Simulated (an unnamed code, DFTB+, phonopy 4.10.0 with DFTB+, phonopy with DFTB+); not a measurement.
# RbH (Fm-3m): cheap methods against DFT phonons, part 3 of 3

What does a cheap method lose on the vibrations of RbH (Fm-3m)?

unnamed code; DFT LDA, scalar-relativistic, plane waves, PAW (first level; the others are named where they enter).

So far, highest frequency (cm⁻¹): step 6 (reference phonons by linear response) 760.

The database entry behind the starting cell differs from later determinations by our own check (0.1 to 0.3 % short, probably kX units), so it need not match the best structure at ambient conditions.

## Step 9: Force constants by phonopy, DFTB+ GFN1-xTB (own cell) (continued)

Level of this step: GFN1-xTB tight binding, periodic (phonopy 4.10.0 with DFTB+).

Phonopy on the run's constants, 17x17x17 mesh, Gaussian sigma 11.5 cm-1. Table of phonon density of states by wavenumber; read off at these points; values in 1/cm⁻¹/cell:

| wavenumber (cm⁻¹) | H | Rb |
| --- | --- | --- |
| 0.0 | 0 | 3.0e-5 |
| 50.0 | 1.0e-5 | 8.7e-4 |
| 100.0 | 3.0e-5 | 0.00437 |
| 150.0 | 7.8e-5 | 0.0305 |
| 161.7 | 7.0e-5 | 0.0369 |
| 200.0 | 6.2e-5 | 0.0297 |
| 250.0 | 0 | 2.5e-4 |
| 300.0 | 0 | 0 |
| 350.0 | 0 | 0 |
| 400.0 | 0 | 0 |
| 450.0 | 0 | 0 |
| 500.0 | 0 | 0 |
| 550.0 | 0 | 0 |
| 600.0 | 0 | 0 |
| 650.0 | 0 | 0 |
| 700.0 | 0 | 0 |
| 750.0 | 0 | 0 |
| 800.0 | 0 | 0 |
| 850.0 | 0 | 0 |
| 900.0 | 0 | 0 |
| 950.0 | 0 | 0 |
| 1000.0 | 0 | 0 |
| 1050.0 | 0 | 0 |
| 1100.0 | 0 | 0 |
| 1150.0 | 2.6e-5 | 0 |
| 1200.0 | 0.00391 | 1.8e-5 |
| 1250.0 | 0.0117 | 5.2e-5 |
| 1300.0 | 0.0277 | 6.3e-5 |
| 1350.0 | 0.00875 | 1.3e-5 |
| 1400.0 | 0.00405 | 1.0e-5 |
| 1450.0 | 0.00244 | 0 |
| 1500.0 | 0.00138 | 0 |
| 1550.0 | 1.2e-4 | 0 |

Harmonic thermodynamic functions per atom, summed over the density of states scaled to three modes an atom; melting is ignored. Thermodynamic functions:

| T (K) | F_vib (meV/atom) | S (J/mol-atom/K) | C_V (J/mol-atom/K) |
| --- | --- | --- | --- |
| 0 | 137.4 | 0 | 0 |
| 50 | 137.3 | 0.874 | 2.67 |
| 100 | 136 | 4.503 | 7.823 |
| 200 | 127.6 | 11.21 | 11.11 |
| 300 | 113.4 | 16.02 | 12.74 |
| 400 | 94.71 | 19.94 | 14.64 |
| 500 | 72.2 | 23.41 | 16.52 |
| 600 | 46.28 | 26.57 | 18.12 |
| 700 | 17.22 | 29.46 | 19.39 |
| 800 | -14.71 | 32.12 | 20.39 |
| 900 | -49.29 | 34.57 | 21.16 |
| 1000 | -86.3 | 36.83 | 21.76 |

The highest mode goes from 760 cm⁻¹ in the first level to 1542 cm⁻¹, in a cell 8.6 % smaller.

## Step 10: Side by side: unnamed-code LDA and DFTB+ GFN1-xTB (own cell)

Modes are matched by rank at each shared wavevector, so modes of unlike symmetry can be paired where their order differs.

Numbers from this step:

```yaml
root_mean_square_difference: 555.1 cm⁻¹
largest_difference: 771.4 cm⁻¹
```

The 12 of 21 modes that differ most. Frequencies side by side:

| q (reciprocal lattice) | mode | unnamed-code LDA (cm⁻¹) | DFTB+ GFN1-xTB (own cell) (cm⁻¹) |
| --- | --- | --- | --- |
| 0 0 0 | 4 | 482 | 1253 |
| 0 0 0 | 5 | 482 | 1253 |
| 0 0 0 | 6 | 482 | 1253 |
| 0 0 0.3333 | 4 | 539.6 | 1279 |
| 0 0 0.3333 | 5 | 539.6 | 1279 |
| 0 0 0.3333 | 6 | 759.7 | 1477 |
| 0 0.3333 0.3333 | 4 | 521 | 1182 |
| 0 0.3333 0.3333 | 5 | 521 | 1290 |
| 0 0.3333 0.3333 | 6 | 671.2 | 1290 |
| 0 0.3333 -0.3333 | 4 | 549.6 | 1297 |
| 0 0.3333 -0.3333 | 5 | 580.5 | 1322 |
| 0 0.3333 -0.3333 | 6 | 662.4 | 1335 |

Differences on the mesh leave out the acoustic modes at Γ and count each listed wavevector once.

The largest difference on the solved modes is 771.4 cm⁻¹, 102 % of the first level's highest frequency, between 482 and 1253 cm⁻¹ as paired by rank.

## Step 11: Displaced cells, DFTB+ GFN2-xTB

Extended tight binding keeps a minimal basis and fitted matrix elements, to save cost against DFT; its parameters were fitted to molecules.

This step: GFN2-xTB tight binding, periodic (DFTB+ 25.1).

Input file forces.py:

```python
import os
import numpy as np
from ase.io import read, write
from ase.units import Rydberg
from ase.calculators.dftb import Dftb
from glob import glob

def calculator(label):
    return Dftb(label=label, directory=label, kpts={'size': (3, 3, 3), 'gamma': True}, Hamiltonian_='xTB', Hamiltonian_Method='GFN2-xTB', Hamiltonian_SCCTolerance=1e-8, Hamiltonian_MaxSCCIterations=200, Hamiltonian_Filling='Fermi { Temperature [K] = 300 }', Hamiltonian_Mixer='Broyden { MixingParameter = 0.1 }')

forces = []
for name in sorted(glob('POSCAR-*')):
    atoms = read(name, format='vasp')
    atoms.calc = calculator(name.replace('POSCAR', 'disp'))
    forces.append(atoms.get_forces())
    print(name, 'energy', round(atoms.get_potential_energy(), 6), 'eV  largest force', round(float(abs(forces[-1]).max()), 5), 'eV/A', flush=True)
np.save('forces.npy', np.array(forces))
```

Input file POSCAR:

```
Rb H 
 1.0000000000000000
    -2.8931954872059666   -0.0000000000000000    2.8931954872059666
     0.0000000000000000    2.8931954872059666    2.8931954872059666
    -2.8931954872059666    2.8931954872059666   -0.0000000000000000
 Rb  H  
   1   1
Direct
  0.0000000000000000  0.0000000000000000 -0.0000000000000000
  0.4999999999999999  0.4999999999999999  0.4999999999999998
```

Input file displace.py:

```python
import phonopy
from phonopy.interface.calculator import read_crystal_structure, write_supercells_with_displacements
cell, info = read_crystal_structure('POSCAR', interface_mode='vasp')
ph = phonopy.Phonopy(cell, supercell_matrix=[3, 3, 3], primitive_matrix='P')
ph.generate_displacements(distance=0.01)
write_supercells_with_displacements('vasp', ph.supercell, ph.supercells_with_displacements)
ph.save('phonopy_disp.yaml')
print(len(ph.supercells_with_displacements), 'displaced supercells of', len(ph.supercell), 'atoms')
```

Command:

```sh
$ python displace.py
$ OMP_NUM_THREADS=2 python forces.py
```

What it wrote:

```text
Note: The following floating-point exceptions are signalling: IEEE_INVALID_FLAG IEEE_DIVIDE_BY_ZERO IEEE_OVERFLOW_FLAG IEEE_UNDERFLOW_FLAG IEEE_DENORMAL
ERROR STOP
ase.calculators.calculator.CalculationFailed: Calculator "dftb" failed with command "dftb+ > disp-001.out" failed in <dir> with error code 1
```

The run ended with an error: “ase.calculators.calculator.CalculationFailed”.

The program stopped before it gave forces, so this level gives no phonons.

## Step 12: All levels side by side

Results are set side by side.

The reference's highest value is that of its solved modes. Ladder, by row:

| level | volume (Å³/atom) | highest (cm⁻¹) | mean of the real modes (cm⁻¹) | deepest imaginary point, path included (cm⁻¹; 0: none) | zero-point energy (eV/cell) | CPU time (s) |
| --- | --- | --- | --- | --- | --- | --- |
| unnamed-code LDA | 24.22 | 759.7 | 330.1 | 0 | 0.1228 | 121.8 |
| DFTB+ GFN1-xTB (own cell) | 22.13 | 1542 | 738.8 | 0 | 0.2748 | – |

The highest mode spans 759.7 to 1541.8 cm⁻¹ over the rows.

## Step 13: What came out

| Quantity | Value |
| --- | --- |
| space group after relaxation | Fm-3m |
| volume per atom | 24.2 Å³ |
| gap on the k-mesh | 2.43 eV |
| highest optical zone-centre mode (no LO-TO term) (first level) | 482.0 cm⁻¹ |
| lowest mode on the q mesh (acoustic ones at the zone centre apart) (first level) | 45.5 cm⁻¹ |
| zero-point energy per atom (first level) | 61.4 meV |
| heat capacity at 300 K (first level) | 19.0 J/(mol atoms K) |
| highest frequency, unnamed-code LDA | 759.7 cm⁻¹ |
| highest frequency, DFTB+ GFN1-xTB (own cell) | 1542 cm⁻¹ |

**Reading.** Each in its own relaxed cell, DFTB+ GFN1-xTB misses unnamed-code LDA by 73 % of its highest frequency (root mean square). With unnamed-code LDA, RbH is stable on the wavevectors solved, and its spectrum reaches 760 cm⁻¹. Where modes are paired by rank, a crossing of modes can hide larger changes than these shares show. Run on this crystal but set aside and not shown: DFTB+ GFN1-xTB (far from the first level; it missed the first level by 45 % in the root mean square). No phonons were obtained from DFTB+ GFN2-xTB. No LO-TO term was added to the displaced-cell results, so polar modes near Γ lack their splitting. Fitted and semiempirical models are trusted only near the systems that they were fitted to. These are harmonic frequencies at zero temperature: anharmonic shifts and linewidths and thermal expansion are left out.

[Host names and launcher messages were left out of these logs when they were recorded.]

[Logs are printed without paths, hosts, clocks, repeated set-up lines and the standing remarks that a program may print on its own settings, such as how far it seeks lower states.]

[Hosts, paths, dates, database ids (printed as entryN), source tags and the programs' standing remarks are cut or masked in the printed files.]
